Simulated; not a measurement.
# Bands by layer and vacuum level of bilayer T-CdI2, part 3 of 3

How far below the vacuum do the levels of bilayer T-CdI2 lie, and where along the normal do they sit?

DFT, PBEsol, plane-wave PAW, default files, scalar-relativistic (the session's first sound run).

So far, gap on the k-mesh (eV): step 3 (relaxing the atoms) 2.33; step 4 (bands by layer) 2.33.

## 5. With spin–orbit coupling

This step: DFT, PBEsol, plane-wave PAW, default files, with spin-orbit coupling.

Spin–orbit coupling splits and shifts levels of heavy atoms, so the bands are solved again with spinors.

Input file input.yaml:

```yaml
crystal:
  lattice:
    - [4.3463284613, 3.0e-10, 0.0]
    - [-2.1731642309, 3.7640308606, 0.0]
    - [0.0, 0.0, 25.8815004865]
  atoms:
    - { symbol: I, position: [0.0, 0.0, 0.686153123] }
    - { symbol: Cd, position: [0.3333333333, 0.6666666667, 0.6230077986] }
    - { symbol: I, position: [0.6666666667, 0.3333333333, 0.5599468247] }
    - { symbol: I, position: [0.3333333333, 0.6666666667, 0.4399881021] }
    - { symbol: Cd, position: [0.0, 0.0, 0.3770334646] }
    - { symbol: I, position: [0.6666666667, 0.3333333333, 0.3138465651] }
kpoints:
  mp_grid: { grid: [6, 6, 1] }
  band_path:
    path:
      - [0.3333333333333, 0.3333333333333, 0.0]
      - [0.0, 0.0, 0.0]
      - [0.5, 0.0, 0.0]
      - [0.3333333333333, 0.3333333333333, 0.0]
    npoints: 20
scf:
  occupations: { method: fermi_dirac, width: 0.02 }
  n_extra_bands: 26
hamiltonian:
  xc: pbesol
  pseudopotentials: { kind: paw_fr }
output:
  forces: true
  write_potential: true
  volumetric_format: []
  fatbands: true
magnetization:
  noncollinear: true
  spin_orbit: true
```

Launch:

```bash
> dft run input.yaml --threads 4 --pin off --max-ram 12288MiB --backend cpu --events-out ev --progress --plain --runs-dir out
```

Numbers of over 12 decimals in the logs are rounded to 6 here.

What it wrote:

```text
[...]
non-collinear run that drives no moment, with spin-orbit: no starting moment large enough to seed its density (crystal.atoms[].spin), no starting occupations that ask for one, no magnetisation constraint and no magnetic field, so the semilocal B_xc is pinned to zero
Crystal: 6 atoms, lattice volume = 423.414 Å³
Basis set: ecut = 420 eV, 8385 PW (Γ), exchange–correlation on 60×60×360 points (8 copies of the dense FFT grid, shifted against one another)
Bands: 134, of which v1, the nominal top of the filled ones, is band 108 counted from 1 (107 counted from 0)
Symmetry: 6 space group operations + 6 with time reversal
[...]
k-points: 7 of 36 (time reversal used)
Projection manifold: j_resolved (fully-relativistic pseudo-atomic orbitals)
[...]
SCF iter   1: F=—  HF=-46118.418625 eV  |F-HF|=—  |Δ(HF+E_count)|=         —  Δρ=1.39e-2  dr2=2.06e0  dr2_m=0.00e0 (ungated)  ethr=1.99e-3  |M|=0.00e0 ∫|m|=0.00e0 μB  |m|>n=0.0e0 m-floor=0.0e0 τ_xc=0.0e0  β_m=0.30  ⟨swp⟩=4.1  Hψ=6386  notcnv=0
[...]
spin=Noncollinear: Resta preconditioning applied to the charge; magnetization (m_x, m_y, m_z) channels mix plain (no charge-response kernel on spin).
SCF iter   2: F=—  HF=-46117.930938 eV  |F-HF|=—  |Δ(HF+E_count)|=   4.88e-1  Δρ=8.71e-3  dr2=6.37e-1  dr2_m=0.00e0 (ungated)  ethr=1.91e-3  |M|=0.00e0 ∫|m|=0.00e0 μB  |m|>n=0.0e0 m-floor=0.0e0 τ_xc=0.0e0  β_m=0.48  ⟨swp⟩=3.1  Hψ=1267  notcnv=0
[...]
SCF iter   9: F=-46117.740089 eV  HF=-46117.740089 eV  |F-HF|=4.76e-9  |Δ(HF+E_count)|=   1.02e-7  Δρ=1.32e-6  dr2=1.77e-8  dr2_m=0.00e0 (ungated)  ethr=9.26e-11  |M|=0.00e0 ∫|m|=0.00e0 μB  |m|>n=0.0e0 m-floor=0.0e0 τ_xc=0.0e0  ⟨swp⟩=19.4  Hψ=8081  notcnv=0
SCF 1 converged in 9 iterations: F = -46117.740089 eV  dr2 = 1.77e-8
[...]
SCF converged after 9 iterations
Magnetization: |M| = 0.0000 μB,  M = (+0.0000, +0.0000, +0.0000) μB
Absolute magnetization: 0.0000 μB (∫|m|)
  site 0: m = (+0.0000, +0.0000, +0.0000) μB, |m| = 0.0000 μB  (R = 1.24 Å)
  site 1: m = (+0.0000, +0.0000, +0.0000) μB, |m| = 0.0000 μB  (R = 1.23 Å)
  site 2: m = (+0.0000, +0.0000, +0.0000) μB, |m| = 0.0000 μB  (R = 1.23 Å)
  site 3: m = (+0.0000, +0.0000, +0.0000) μB, |m| = 0.0000 μB  (R = 1.23 Å)
  site 4: m = (+0.0000, +0.0000, +0.0000) μB, |m| = 0.0000 μB  (R = 1.23 Å)
  site 5: m = (+0.0000, +0.0000, +0.0000) μB, |m| = 0.0000 μB  (R = 1.24 Å)
Free energy (F): -46117.740089 eV
[...]
Internal energy: -46117.740089 eV  (E = F + TS)
E sigma→0 (E₀):  -46117.740089 eV
Fermi energy:    1.246502 eV
[...]
--- Forces (eV/Å), atoms counted from 1 ---
  atom   1  I      0.00000000     0.00000000     0.07041759
  atom   2  Cd    -0.00000000     0.00000000     0.03003413
  atom   3  I     -0.00000000    -0.00000000     0.02526130
  atom   4  I     -0.00000000    -0.00000000    -0.02294094
  atom   5  Cd     0.00000000    -0.00000000    -0.02985004
  atom   6  I      0.00000000    -0.00000000    -0.07292282
  max |Σ_I F_I| component: 7.89e-7 eV/Å
--- Band table (eV; the first three rows and the last of 7) ---
  k-point 0: bands = [... 104 lower, 0.0301, 0.0301, 0.1419, 0.1419, 2.4247, 2.4247, 3.0884, 3.0884, ... 22 higher]
  k-point 1: bands = [... 104 lower, -0.1571, -0.1167, 0.1645, 0.1691, 3.0697, 3.0777, 3.1965, 3.2024, ... 22 higher]
  k-point 2: bands = [... 104 lower, -0.2032, -0.1651, 0.1138, 0.1223, 2.6095, 2.6350, 2.8477, 2.8800, ... 22 higher]
  k-point 6: bands = [... 104 lower, -0.4883, -0.4339, -0.2791, -0.1982, 3.0951, 3.1109, 3.1532, 3.1896, ... 22 higher]
```

Run time: 4.2 min. Hardware: 4 threads of Intel Xeon Platinum 8259CL at 2.50GHz (Skylake/Cascade Lake), shared host; peak memory 4.8 GiB; 17 min of CPU time.

This step gave:

```
free energy                                                         : -46117.7401 eV
Fermi energy                                                        : 1.247 eV
gap on the k-mesh                                                   : 2.139 eV
gap on the path                                                     : 2.135 eV
least direct gap on the path                                        : 2.241 eV
valence top on path                                                 : 0.0048 eV
ionisation potential, upper face                                    : 6.119 eV
upper vacuum level less the lowest empty level (Kohn–Sham affinity) : 3.980 eV
ionisation potential, lower face                                    : 6.119 eV
```

Electronic bands along the path, in eV, zero at the valence-band maximum; v1 is the highest filled band, c1 the lowest empty one:

```csv
point,v4,v3,v2,v1,c1,c2,c3,c4
K,-0.66,-0.60,-0.45,-0.37,2.93,2.94,2.98,3.02
halfway,-0.52,-0.37,-0.16,-0.04,2.90,2.92,3.09,3.10
Γ,-0.14,-0.14,-0.03,-0.03,2.26,2.26,2.92,2.92
halfway,-0.36,-0.31,-0.01,0.00,2.74,2.77,2.95,2.98
M,-0.38,-0.38,-0.10,-0.10,2.14,2.14,2.37,2.37
halfway,-0.54,-0.47,-0.31,-0.29,2.63,2.65,2.75,2.77
K,-0.66,-0.60,-0.45,-0.37,2.93,2.94,2.98,3.02
```

Of the projections kept (layer 1, layer 2, layer 3, remaining atoms, not projected), the largest for each band there; the rest of the weight can lie on other orbitals:

```csv
point,v4,v3,v2,v1,c1,c2,c3,c4
K,layer 1 0.48,remaining atoms 0.78,remaining atoms 0.39,remaining atoms 0.67,remaining atoms 0.68,remaining atoms 0.92,layer 2 0.52,layer 2 0.38
Γ,layer 1 0.44,layer 1 0.44,remaining atoms 0.61,remaining atoms 0.61,remaining atoms 0.49,remaining atoms 0.49,remaining atoms 0.48,remaining atoms 0.48
M,remaining atoms 0.52,remaining atoms 0.52,remaining atoms 0.50,remaining atoms 0.50,layer 2 0.36,layer 2 0.36,remaining atoms 0.61,remaining atoms 0.61
K,layer 1 0.48,remaining atoms 0.78,remaining atoms 0.39,remaining atoms 0.67,remaining atoms 0.68,remaining atoms 0.92,layer 2 0.52,layer 2 0.38
```

Side by side:

```csv
quantity,this run,base run,difference
"ionisation potential, upper face (eV)",6.1191,6.3444,-0.225
upper vacuum level less the lowest empty level (Kohn–Sham affinity) (eV),3.9797,4.0156,-0.0359
gap on the k-mesh (eV),2.1394,2.3288,-0.189
```

The two runs differ clearly in the gap on the k-mesh: 2.14 eV against 2.33 eV.

## 6. Spin texture

With spinors each state has a spin direction, which spin-resolved photoemission measures; a small grid round the zone centre shows its winding.

input.yaml: that of step 5 with these lines changed.

```diff
@@ -16,7 +16,12 @@
     path:
-      - [0.3333333333333, 0.3333333333333, 0.0]
-      - [0.0, 0.0, 0.0]
-      - [0.5, 0.0, 0.0]
-      - [0.3333333333333, 0.3333333333333, 0.0]
-    npoints: 20
+      - [-0.1729349, -0.0632986, 0.0]
+      - [-0.1297012, -0.0849154, 0.0]
+      - [-0.0864675, -0.1065323, 0.0]
+      - [-0.0432337, -0.1281492, 0.0]
+      - [0.0, -0.149766, 0.0]
+      - [0.0432337, -0.1713829, 0.0]
+      # [... 73 more points ...]
+      - [0.1297012, 0.0849154, 0.0]
+      - [0.1729349, 0.0632986, 0.0]
+    npoints: 1
 scf:
```

What it wrote:

```text
[...]
Crystal: 6 atoms, lattice volume = 423.414 Å³
Basis set: ecut = 420 eV, 8385 PW (Γ), exchange–correlation on 60×60×360 points (8 copies of the dense FFT grid, shifted against one another)
Bands: 134, of which v1, the nominal top of the filled ones, is band 108 counted from 1 (107 counted from 0)
Symmetry: 6 space group operations + 6 with time reversal
[...]
k-points: 7 of 36 (time reversal used)
Projection manifold: j_resolved (fully-relativistic pseudo-atomic orbitals)
[...]
SCF iter   9: F=-46117.740089 eV  HF=-46117.740089 eV  |F-HF|=4.76e-9  |Δ(HF+E_count)|=   1.02e-7  Δρ=1.32e-6  dr2=1.77e-8  dr2_m=0.00e0 (ungated)  ethr=9.26e-11  |M|=0.00e0 ∫|m|=0.00e0 μB  |m|>n=0.0e0 m-floor=0.0e0 τ_xc=0.0e0  ⟨swp⟩=19.4  Hψ=8081  notcnv=0
SCF 1 converged in 9 iterations: F = -46117.740089 eV  dr2 = 1.77e-8
[...]
SCF converged after 9 iterations
Magnetization: |M| = 0.0000 μB,  M = (+0.0000, +0.0000, +0.0000) μB
Absolute magnetization: 0.0000 μB (∫|m|)
  site 0: m = (+0.0000, +0.0000, +0.0000) μB, |m| = 0.0000 μB  (R = 1.24 Å)
  site 1: m = (+0.0000, +0.0000, +0.0000) μB, |m| = 0.0000 μB  (R = 1.23 Å)
  site 2: m = (+0.0000, +0.0000, +0.0000) μB, |m| = 0.0000 μB  (R = 1.23 Å)
  site 3: m = (+0.0000, +0.0000, +0.0000) μB, |m| = 0.0000 μB  (R = 1.23 Å)
  site 4: m = (+0.0000, +0.0000, +0.0000) μB, |m| = 0.0000 μB  (R = 1.23 Å)
  site 5: m = (+0.0000, +0.0000, +0.0000) μB, |m| = 0.0000 μB  (R = 1.24 Å)
Free energy (F): -46117.740089 eV
[...]
Internal energy: -46117.740089 eV  (E = F + TS)
E sigma→0 (E₀):  -46117.740089 eV
Fermi energy:    1.246502 eV
[...]
--- Forces (eV/Å), atoms counted from 1 ---
  atom   1  I      0.00000000     0.00000000     0.07041759
  atom   2  Cd    -0.00000000     0.00000000     0.03003413
  atom   3  I     -0.00000000    -0.00000000     0.02526130
  atom   4  I     -0.00000000    -0.00000000    -0.02294094
  atom   5  Cd     0.00000000    -0.00000000    -0.02985004
  atom   6  I      0.00000000    -0.00000000    -0.07292282
  max |Σ_I F_I| component: 7.89e-7 eV/Å
--- Band table (eV; the first three rows and the last of 7) ---
  k-point 0: bands = [... 104 lower, 0.0301, 0.0301, 0.1419, 0.1419, 2.4247, 2.4247, 3.0884, 3.0884, ... 22 higher]
  k-point 1: bands = [... 104 lower, -0.1571, -0.1167, 0.1645, 0.1691, 3.0697, 3.0777, 3.1965, 3.2024, ... 22 higher]
  k-point 2: bands = [... 104 lower, -0.2032, -0.1651, 0.1138, 0.1223, 2.6095, 2.6350, 2.8477, 2.8800, ... 22 higher]
  k-point 6: bands = [... 104 lower, -0.4883, -0.4339, -0.2791, -0.1982, 3.0951, 3.1109, 3.1532, 3.1896, ... 22 higher]
```

Run time: 5.4 min. Hardware: 4 threads; peak memory 5.5 GiB.

Band 94 along the map's middle row and column:

```csv
kx (1/Å),ky (1/Å),E (eV),<σx>,<σy>,<σz>
0.00,-0.12,-1.06,0.26,0.00,0.00
0.00,-0.06,-0.95,-0.16,0.00,0.00
-0.12,0.00,-1.06,0.00,0.09,-0.81
-0.06,0.00,-0.95,0.00,0.13,-0.41
0.00,0.00,-0.92,-0.03,0.13,-0.13
0.06,0.00,-0.95,0.00,-0.13,0.41
0.12,0.00,-1.06,0.00,-0.09,0.81
0.00,0.06,-0.95,0.16,0.00,0.00
0.00,0.12,-1.06,-0.26,0.00,0.00
```

Over the map, band 94 has a mean tangential spin of +0.03, a mean radial spin of +0.00 and a mean |σz| of 0.49. Bands are counted by energy, so a crossing mixes characters, and in degenerate pairs only the sum is defined.

## 7. What came out

- ionisation potential: 6.34 eV
- electron affinity (Kohn–Sham): 4.02 eV

**Reading.** The valence top of bilayer T-CdI2 lies 6.34 eV below the vacuum and the lowest empty level 4.02 eV without spin–orbit coupling (6.12 and 3.98 eV with it). The gap on the path is indirect, from a point between K and Γ to M; with spin–orbit coupling it is indirect, from a point between Γ and M to M, 2.13 eV. At 21.2 eV the valence spectrum has its highest listed peaks within 9.95 eV at 0.2 eV (I 5p), 0.6 eV (I 5p), 1.5 eV (I 5p), 2.0 eV (I 5p) and 7.4 eV (Cd 4d). At 1486.7 eV the valence spectrum has its highest listed peak within 13 eV at 7.4 eV (Cd 4d). The shell named is the one with most of the intensity, cross sections included, not always the one with most states there. In the main run, from 1486.7 eV towards hard X-rays the I 5s share grows by 17 points, as its cross section falls more slowly with photon energy than those of the shells it gains on. With spin-orbit coupling on, the ionisation potential moves from 6.34 to 6.12 eV. The structure comes from a computed Materials Project entry, not from a measurement. The in-plane lattice is the parent's, not this functional's own, and band edges are sensitive to such strain. Semilocal functionals put filled localised shells such as Cd 4d too near the top of the filled states. The slab is slightly polar and has no dipole correction: the values for both faces are one reading in the middle of a sloping vacuum, and the faces differ by about 0.05 eV. The affinity uses the Kohn–Sham gap, which is too small, so the true affinity is lower and the true ionisation potential usually higher.

[Logs are printed without paths, hosts, clocks, repeated set-up lines and the standing remarks that a program may print on its own settings, such as how far it seeks lower states.]

[Hosts, paths, dates, database ids (printed as entryN), source tags and the programs' standing remarks are cut or masked in the printed files.]

[Maps of the electrostatic potential energy from the program leave out the sawtooth potential of an applied field or a dipole correction, so their vacuum need not be flat; work functions include it.]
